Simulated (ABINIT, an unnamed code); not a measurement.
# Sr2GaSbO6 (I4/m): G0W0 with ABINIT, start to end, part 3 of 3

Aim: the G0W0 gap of Sr2GaSbO6 (I4/m) on LDA, step by step.

ABINIT 10.8.3; LDA and many-body steps on it, plane waves. Known limits of the many-body steps: not at the basis limit; no spin-orbit coupling; coarse k mesh.

So far. Step 4 (Empty states on the mesh, 2×2×2 mesh, 280 bands): On this mesh the gap is 1.186 eV. Step 5 (Screening, 2×2×2 mesh, 256 bands, screening to 176.9 eV): Local fields lower ε∞ by 9 %. On a Γ-centred mesh this coarse the value itself is usually too large, while a short band sum pulls it down.

**6. Self-energy, 2×2×2 mesh, 256 bands, screening to 176.9 eV**

The self-energy is evaluated for the states that the input lists, and the levels follow from it, in one-shot runs by the linearised quasiparticle equation.

This step: G0W0 on LDA, plane waves, norm-conserving pseudopotentials.

Input file run.abi:

```
acell 3*1.0 Angstrom
rprim 
  -2.797294000000 2.797294000000 4.052986000000
  2.797294000000 -2.797294000000 4.052986000000
  2.797294000000 2.797294000000 -4.052986000000
ntypat 4
znucl 38 31 51 8
natom 10
typat 1 1 2 3 4 4 4 4 4 4
xred 
  0.750000000000 0.250000000000 0.500000000000
  0.250000000000 0.750000000000 0.500000000000
  0.000000000000 0.000000000000 0.000000000000
  0.500000000000 0.500000000000 0.000000000000
  0.791948000000 0.708613000000 0.500561000000
  0.291387000000 0.791948000000 0.083333333333
  0.708613000000 0.208052000000 0.916666666667
  0.208052000000 0.291387000000 0.499439000000
  0.747908000000 0.747908000000 0.000000000000
  0.252092000000 0.252092000000 0.000000000000
pp_dirpath "pseudos"
pseudos "Sr.upf, Ga.upf, Sb.upf, O.upf"
ecut 45
ngkpt 2 2 2
nshiftk 1
shiftk 0 0 0
kptopt 1
chksymbreak 0
istwfk *1
occopt 1
irdwfk 1
optdriver 4
nband 256
gwcalctyp 0
ecutsigx 45
symsigma 1
nkptgw 1
kptgw 
  0.0000000000 0.0000000000 0.0000000000
bdgw 
  49 52
ecuteps 6.5
irdscr 1
ppmodel 1
indata_prefix "in"
outdata_prefix "out"
tmpdata_prefix "tmp"
```

Run with:

```console
OMP_NUM_THREADS=1 mpirun -n 16 abinit run.abi > log
```

Numbers of over 12 decimals in the logs are rounded to 6 here.

Log:

```text
.Version 10.8.3 of ABINIT. v10.8.2 released Aug 2026.

 Symmetries : space group I4/m (# 87); Bravais tI (body-center tetrag.)
[... echo of the input left out ...]
== DATASET  1 ==================================================================
-   mpi_nproc: 16, omp_nthreads: 1 (-1 if OMP is not activated)

--- !DatasetInfo
iteration_state: {dtset: 1, }
dimensions: {natom: 10, nkpt: 4, mband: 256, nsppol: 1, nspinor: 1, nspden: 1, mpw: 12386, }
cutoff_energies: {ecut:  45.0, pawecutdg:  -1.0, }
electrons: {nelect:   1.00000000E+02, charge:   0.00000000E+00, occopt:   1.00000000E+00, tsmear:   1.00000000E-02, }

 SIGMA: Calculation of the GW corrections

 Based on a program developped by R.W. Godby, V. Olevano, G. Onida, and L. Reining.
 Incorporated in ABINIT by V. Olevano, G.-M. Rignanese, and M. Torrent.
.Using double precision arithmetic ; gwpc =  8

[... cell and pseudopotentials left out ...]
--------------------------------------------------------------------------------

 ==== K-mesh for the wavefunctions ====
 Number of points in the irreducible wedge :     4
[... list of points left out ...]
 Together with  8 symmetry operations and time-reversal symmetry
 yields     8 points in the full Brillouin Zone.

 ==== Q-mesh for screening function ====
 Number of points in the irreducible wedge :     4
[... list of points left out ...]
 Together with  8 symmetry operations and time-reversal symmetry
 yields     8 points in the full Brillouin Zone.

 vcoul_init : cutoff-mode = AUXILIARY_FUNCTION
 q-points for optical limit:   1
     1)      0.000010    0.000020    0.000030
 setmesh: FFT mesh size selected  =   120x  120x  120
          total number of points  =      1728000

 Number of electrons calculated from density =  100.0000; Expected =  100.0000
 average of density, n =  0.116813
 r_s =    1.2690
 omega_plasma =   32.9687 [eV]

 === KS Band Gaps ===
  >>>> For spin  1
   Minimum direct gap =   1.1864 [eV], located at k-point      :   0.0000  0.0000  0.0000
   Fundamental gap    =   1.1864 [eV], Top of valence bands at :   0.0000  0.0000  0.0000
                                       Bottom of conduction at :   0.0000  0.0000  0.0000
 SIGMA fundamental parameters:
 PLASMON POLE MODEL  1
 number of plane-waves for SigmaX                12327
 number of plane-waves for SigmaC and W            661
 number of plane-waves for wavefunctions         12327
 number of bands                                   256
 number of independent spin polarizations            1
 number of spinorial components                      1
 number of k-points in IBZ                           4
 number of q-points in IBZ                           4
 number of symmetry operations                       8
 number of k-points in BZ                            8
 number of q-points in BZ                            8
 number of frequencies for dSigma/dE                 9
 frequency step for dSigma/dE [eV]                0.25
 number of omega for Sigma on real axis              0
 max omega for Sigma on real axis  [eV]           0.00
 zcut for avoiding poles [eV]                     0.10

 EPSILON^-1 parameters (SCR file):
 dimension of the eps^-1 matrix on file            661
 dimension of the eps^-1 matrix used               661
 number of plane-waves for wavefunctions         12327
 number of bands                                   256
 number of q-points in IBZ                           4
 number of frequencies                               2
 number of real frequencies                          1
 number of imag frequencies                          1

 matrix elements of self-energy operator (all in [eV])

 Perturbative Calculation

--- !SelfEnergy_ee
iteration_state: {dtset: 1, }
kpoint     : [   0.000,    0.000,    0.000, ]
spin       : 1
KS_gap     :    1.186
QP_gap     :    2.748
Delta_QP_KS:    1.562
data: !SigmaeeData |
     Band     E0 <VxcDFT>   SigX SigC(E0)      Z dSigC/dE  Sig(E)    E-E0       E
       49   6.228 -19.734 -24.837   4.877   0.787  -0.271 -19.912  -0.177   6.051
       50   6.228 -19.734 -24.837   4.877   0.787  -0.271 -19.912  -0.177   6.051
       51   7.415 -18.274 -14.808  -1.773   0.818  -0.223 -16.890   1.384   8.799
       52  11.651 -10.837  -5.300  -3.873   0.862  -0.160  -9.403   1.434  13.085

== END DATASET(S) ==============================================================
================================================================================

 -outvars: echo values of variables after computation  --------
           etotal      0.0000000000E+00
            nband         256
             nkpt           4
          spgroup          87
 [... the other variables as echoed above ...]

 Calculation completed.
```

This step gave:

```yaml
g0w0_gap_on_the_points_computed: 2.748 eV
starting_gap_on_the_mesh: 1.186 eV
k_of_the_valence_top: 0, 0, 0
k_of_the_conduction_bottom: 0, 0, 0
z_at_the_valence_top: 0.787
z_at_the_conduction_bottom: 0.818
least_direct_g0w0_gap_on_the_computed_points: 2.748 eV
```

The gap on the mesh goes from 1.19 eV to 2.75 eV, a correction of +1.56 eV.

Limits: finite bands, cutoff and mesh; no spin-orbit coupling; coarse k mesh. v1 is the top filled band, c1 the lowest empty one. The levels before and after the correction (eV, zero at the valence-band top of each column):

```tsv
	conduction bottom	valence top
Kohn-Sham	1.19	0.00
G0W0	2.75	0.00
```

```tsv
	level	energy (eV)
Kohn-Sham	Γ v2-v1	0.000
Kohn-Sham	Γ c1	1.186
Kohn-Sham	Γ c2	5.423
G0W0	Γ v2-v1	0.000
G0W0	Γ c1	2.748
G0W0	Γ c2	7.034
```

**8. Summary of results**

```
LDA gap              : 1.18 eV, indirect (only 3 meV under the direct gap)
G0W0 gap on the mesh : 2.75 eV
GW settings          : 2×2×2 mesh, 256 bands, screening to 176.9 eV, Godby-Needs plasmon pole
known limits         : not at the basis limit; no spin-orbit coupling; coarse k mesh
```

**Reading.** G0W0 moves the gap on the mesh from 1.19 eV to 2.75 eV (+1.56 eV), with Z of 0.79 and 0.82 at the edges. Local fields lower the RPA ε∞ on this mesh from 6.72 to 6.15; a Γ-centred mesh this coarse tends to raise both, most where the direct gap is narrow, while a short band sum lowers them. Only 1 of the mesh's irreducible points was corrected, so a valley elsewhere could overtake. The dearest step here is «screening». Bands and cutoff are finite, so the gap is not at the basis limit. The miss can reach some tenths of an eV and take either sign; the mesh is an error of its own. In the G0W0 run levels were corrected at 1 k point alone, so a gap called «on the mesh» is the least over those, and an edge elsewhere would be missed. The 2×2×2 mesh is coarse for this cell, which bears on the long-range parts of exchange and screening. The many-body steps are scalar-relativistic: spin-orbit coupling is not in them.

[Paths, hosts, dates, memory and timing lines, banners, echoed tables and standing remarks are left out of the program output.]

[Logs are printed without paths, hosts, clocks, repeated set-up lines and the standing remarks that a program may print on its own settings, such as how far it seeks lower states.]

[Runs of the session that timed out or met a known fault of the program may be left out.]

[Hosts, paths, dates, database ids (printed as entryN), source tags and the programs' standing remarks are cut or masked in the printed files.]

[G0W0 gaps are taken among the corrected bands and points alone; a level outside them can change the order at an edge.]

[Where the unnamed code stands beside ABINIT at settings called matched, ABINIT's density can come from a denser mesh and the files from another edition; pairs whose starting gaps differed by over 0.03 eV were left out, so agreement reads better than it is.]
